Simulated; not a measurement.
# Magnetic state of GdNi2 from several starts, part 2 of 2

A self-consistent run ends on one state, which hangs on the start. Several orders of GdNi2 are therefore started and their energies compared.

Plane-wave spin-polarised DFT; first run at PBE with U = 6 eV on Gd f; each input names its own settings.

So far, largest site moment (μB): step 2 (order 1, typed as ferro ++++++) 7.12; step 3 (run 2 (antiferro +−++−−)) 7.06; step 4 (run 3 (antiferro q=(0,0,1/2) +−+−+−+−−++−)) 7.08.

### 5. Run 4 (antiferro q=(1/2,1/2,1/2) +−+−+−+−+−+−)

Level of this step: PBE with U = 6 eV on Gd f; plane-wave spin-polarised DFT, collinear, default PAW files, self-consistent single point.

A self-consistent run from these starting moments shows which magnetic state they lead to.

This order needs a doubled cell of 12 atoms.

This run holds the same structure in another cell (a 5.053 → 10.106 Å, b 5.053 → 8.752 Å, c 10.106 → 8.752 Å, α 60.0 → 33.6°, β 60.0 → 30.0°, γ 60.0 → 30.0°).

input.yaml reads:

```yaml
crystal:
  lattice:
    - [0.0, 7.1461508018, 7.1461508018]
    - [3.5730754009, 3.5730754009, 7.1461508018]
    - [3.5730754009, 7.1461508018, 3.5730754009]
  atoms:
    - { symbol: Gd, position: [0.0, 0.0, 0.0], spin: 7.0 }
    - { symbol: Gd, position: [0.5, 0.0, 0.0], spin: -7.0 }
    - { symbol: Gd, position: [0.875, 0.25, 0.25], spin: 7.0 }
    - { symbol: Gd, position: [0.375, 0.25, 0.25], spin: -7.0 }
    - { symbol: Ni, position: [0.6875, 0.625, 0.625], spin: 1.0 }
    - { symbol: Ni, position: [0.1875, 0.625, 0.625], spin: -1.0 }
    - { symbol: Ni, position: [0.4375, 0.625, 0.625], spin: 1.0 }
    - { symbol: Ni, position: [0.9375, 0.625, 0.625], spin: -1.0 }
    - { symbol: Ni, position: [0.9375, 0.125, 0.625], spin: 1.0 }
    - { symbol: Ni, position: [0.4375, 0.125, 0.625], spin: -1.0 }
    - { symbol: Ni, position: [0.9375, 0.625, 0.125], spin: 1.0 }
    - { symbol: Ni, position: [0.4375, 0.625, 0.125], spin: -1.0 }
magnetization:
  spin_polarized: true
kpoints:
  mp_grid: { grid: [4, 8, 8] }
hamiltonian:
  xc: pbe
  hubbard: { sites: [{ species: Gd, l: f, u_eff: 6.0 }] }
scf:
  occupations: { method: fermi_dirac, width: 0.1 }
  lower_state_search: "off"
checkpoint:
  write: ground.run
  compress: false
  write_wavefunctions: false
  write_every: 100000
```

Started as:

```bash
$ dft run input.yaml --threads 4 --pin off --max-ram 8192MiB --backend cpu --events-out ev --progress --plain --runs-dir out
```

Numbers of over 12 decimals in the logs are rounded to 6 here.

The log of the run:

```text
[...]
Free energy (F): -84050.697650 eV
[...]
Internal energy: -84050.478350 eV  (E = F + TS)
E sigma→0 (E₀):  -84050.588000 eV
Entropy (-TS):   -0.219301 eV (-18.275 meV/atom)
Fermi energy:    17.903060 eV
[...]
Occupation matrices written to <dir>
[key lines of the parts left out:]
SCF converged after 20 iterations
Magnetization: 0.0000 μB (108.0000 up, 108.0000 down)
```

Run time: 52 s. Hardware: 4 threads of Arm Neoverse V2, shared host; peak memory 1.9 GiB; 3.5 min of CPU time.

The run ends antiferromagnetic, with moments up to 7.08 μB; some typed moments fell under 0.15 μB, 2.08 meV an atom above the first run in free energy.

### 6. Run 5 (antiferro q=(1/2,1/2,1/2) +−+−+−−+−+−+)

The cell is doubled to 12 atoms to hold this order.

input.yaml, the sections that differ from step 5:

```yaml
crystal:
  lattice:
    - [0.0, 7.1461508018, 7.1461508018]
    - [3.5730754009, 3.5730754009, 7.1461508018]
    - [3.5730754009, 7.1461508018, 3.5730754009]
  atoms:
    - { symbol: Gd, position: [0.0, 0.0, 0.0], spin: 7.0 }
    - { symbol: Gd, position: [0.5, 0.0, 0.0], spin: -7.0 }
    - { symbol: Gd, position: [0.875, 0.25, 0.25], spin: 7.0 }
    - { symbol: Gd, position: [0.375, 0.25, 0.25], spin: -7.0 }
    - { symbol: Ni, position: [0.6875, 0.625, 0.625], spin: 1.0 }
    - { symbol: Ni, position: [0.1875, 0.625, 0.625], spin: -1.0 }
    - { symbol: Ni, position: [0.4375, 0.625, 0.625], spin: -1.0 }
    - { symbol: Ni, position: [0.9375, 0.625, 0.625], spin: 1.0 }
    - { symbol: Ni, position: [0.9375, 0.125, 0.625], spin: -1.0 }
    - { symbol: Ni, position: [0.4375, 0.125, 0.625], spin: 1.0 }
    - { symbol: Ni, position: [0.9375, 0.625, 0.125], spin: -1.0 }
    - { symbol: Ni, position: [0.4375, 0.625, 0.125], spin: 1.0 }
# magnetization, kpoints, hamiltonian, scf, checkpoint: as in step 5
```

The log of the run:

```text
[...]
Crystal: 12 atoms, lattice volume = 182.468 Å³
Basis set: ecut = 420 eV, 3579 PW (Γ), FFT grids on a1−a3, a2−a3, a3
Bands: 152, of which v1, the nominal top of the filled ones, is band 108 counted from 1 (107 counted from 0)
Symmetry: 6 space group operations
[...]
k-points: 35 of 256 (time reversal used)
[...]
Free energy (F): -84050.697650 eV
[...]
Internal energy: -84050.478343 eV  (E = F + TS)
E sigma→0 (E₀):  -84050.587996 eV
Entropy (-TS):   -0.219308 eV (-18.276 meV/atom)
Fermi energy:    17.903087 eV
[...]
Occupation matrices written to <dir>
[key lines of the parts left out:]
SCF converged after 21 iterations
Magnetization: 0.0000 μB (108.0000 up, 108.0000 down)
```

It took 54 s on 4 threads; peak memory 1.9 GiB.

The run ends antiferromagnetic, with moments up to 7.08 μB; some typed moments fell under 0.15 μB, 2.08 meV an atom above the first run in free energy.

### 7. Start 6: antiferro q=(0,1/2,1/2) +−+−+−−++−+−

The cell is doubled to 12 atoms to hold this order.

This run holds the same structure in another cell (a 10.106 → 5.053 Å, b 8.752 → 10.106 Å, α 33.6 → 30.0°, β 30.0 → 54.7°, γ 30.0 → 60.0°).

input.yaml, the sections that differ from step 6:

```yaml
crystal:
  lattice:
    - [0.0, 3.5730754009, 3.5730754009]
    - [7.1461508018, 0.0, 7.1461508018]
    - [7.1461508018, 3.5730754009, 3.5730754009]
  atoms:
    - { symbol: Gd, position: [0.0, 0.0, 0.0], spin: 7.0 }
    - { symbol: Gd, position: [0.0, 0.5, 0.0], spin: -7.0 }
    - { symbol: Gd, position: [0.25, 0.0, 0.25], spin: 7.0 }
    - { symbol: Gd, position: [0.25, 0.5, 0.25], spin: -7.0 }
    - { symbol: Ni, position: [0.625, 0.0, 0.625], spin: 1.0 }
    - { symbol: Ni, position: [0.625, 0.5, 0.625], spin: -1.0 }
    - { symbol: Ni, position: [0.125, 0.0, 0.625], spin: -1.0 }
    - { symbol: Ni, position: [0.125, 0.5, 0.625], spin: 1.0 }
    - { symbol: Ni, position: [0.625, 0.75, 0.625], spin: 1.0 }
    - { symbol: Ni, position: [0.625, 0.25, 0.625], spin: -1.0 }
    - { symbol: Ni, position: [0.625, 0.25, 0.125], spin: 1.0 }
    - { symbol: Ni, position: [0.625, 0.75, 0.125], spin: -1.0 }
kpoints:
  mp_grid: { grid: [8, 4, 8] }
# magnetization, hamiltonian, scf, checkpoint: as in step 6
```

The log of the run:

```text
[...]
Crystal: 12 atoms, lattice volume = 182.468 Å³
Basis set: ecut = 420 eV, 3579 PW (Γ), FFT grids on a1, a2−a3, −a1+a3
Bands: 152, of which v1, the nominal top of the filled ones, is band 108 counted from 1 (107 counted from 0)
Symmetry: 2 space group operations
[...]
k-points: 86 of 256 (time reversal used)
[...]
Free energy (F): -84050.684717 eV
[...]
Internal energy: -84050.464444 eV  (E = F + TS)
E sigma→0 (E₀):  -84050.574580 eV
Entropy (-TS):   -0.220273 eV (-18.356 meV/atom)
Fermi energy:    17.903645 eV
[...]
Occupation matrices written to <dir>
[key lines of the parts left out:]
SCF converged after 22 iterations
Magnetization: 0.0000 μB (108.0000 up, 108.0000 down)
```

Elapsed: 2.6 min, on 4 threads; peak memory 3.4 GiB; 10 min of CPU time.

The run ends antiferromagnetic, with moments up to 7.08 μB; some typed moments fell under 0.15 μB, 3.16 meV an atom above the first run in free energy.

### 8. The states side by side

Lowest of the starts tried; no proof of the ground state; magnetic atoms are those with over 0.25 μB in the lowest state with moments; «order kept» is no where a typed moment turned over or fell under 0.15 μB. Ranking, by row:

| typed order | final state | order kept | energy over the lowest (meV an atom) | energy (meV a magnetic atom) | largest moment (μB) | net moment (μB a cell) | atoms |
| --- | --- | --- | --- | --- | --- | --- | --- |
| ferro ++++++ | ferromagnetic | no | 0 | 0 | 7.115 | 14.18 | 6 |
| antiferro q=(1/2,1/2,1/2) +-+-+--+-+-+ | antiferromagnetic | no | 2.082 | 6.247 | 7.083 | 0 | 12 |
| antiferro q=(1/2,1/2,1/2) +-+-+-+-+-+- | antiferromagnetic | no | 2.082 | 6.247 | 7.083 | 0 | 12 |
| antiferro q=(0,0,1/2) +-+-+-+--++- | antiferromagnetic | no | 2.934 | 8.801 | 7.081 | 0 | 12 |
| antiferro q=(0,1/2,1/2) +-+-+--++-+- | antiferromagnetic | no | 3.16 | 9.48 | 7.076 | 0 | 12 |
| antiferro +-++-- | antiferromagnetic | no | 4.298 | 12.89 | 7.064 | 0 | 6 |

### 9. Results

```
lowest state found                : ferromagnetic (typed ferro ++++++)
largest site moment in that state : 7.12 μB
net moment a cell in that state   : 14.2 μB
next state                        : antiferromagnetic, 6.25 meV a magnetic atom higher
```

**Reading.** Of the runs that finished, the ferromagnetic state from the start «ferro ++++++» lies lowest, with moments up to 7.12 μB, 6.2 meV a magnetic atom below the next, an antiferromagnetic state.

Caveats: Only free energies at a smearing of 0.1 eV are compared; with states at the Fermi level the differences shift at zero width. Only 5 distinct collinear end states were compared; further patterns, canted and longer-period orders are not in the ranking. The cell is a computed entry of a database, at its computed volume; whether it is the phase that this substance takes at low temperature was not checked, so the results belong to this structure alone. The program's own search for lower states was off in the run that this rests on. The 4f shell is half filled, so it carries no orbital moment to first order.

[Logs and program files are shortened in this print: banners, set-up blocks, solver, clock and traceback lines can be left out without a mark of their own.]

[Logs are printed without paths, hosts, clocks, repeated set-up lines and the standing remarks that a program may print on its own settings, such as how far it seeks lower states.]

[Hosts, paths, dates, database ids (printed as entryN), source tags and the programs' standing remarks are cut or masked in the printed files.]

[Where a cell is said to come from a database of computed structures, the database is the Materials Project.]
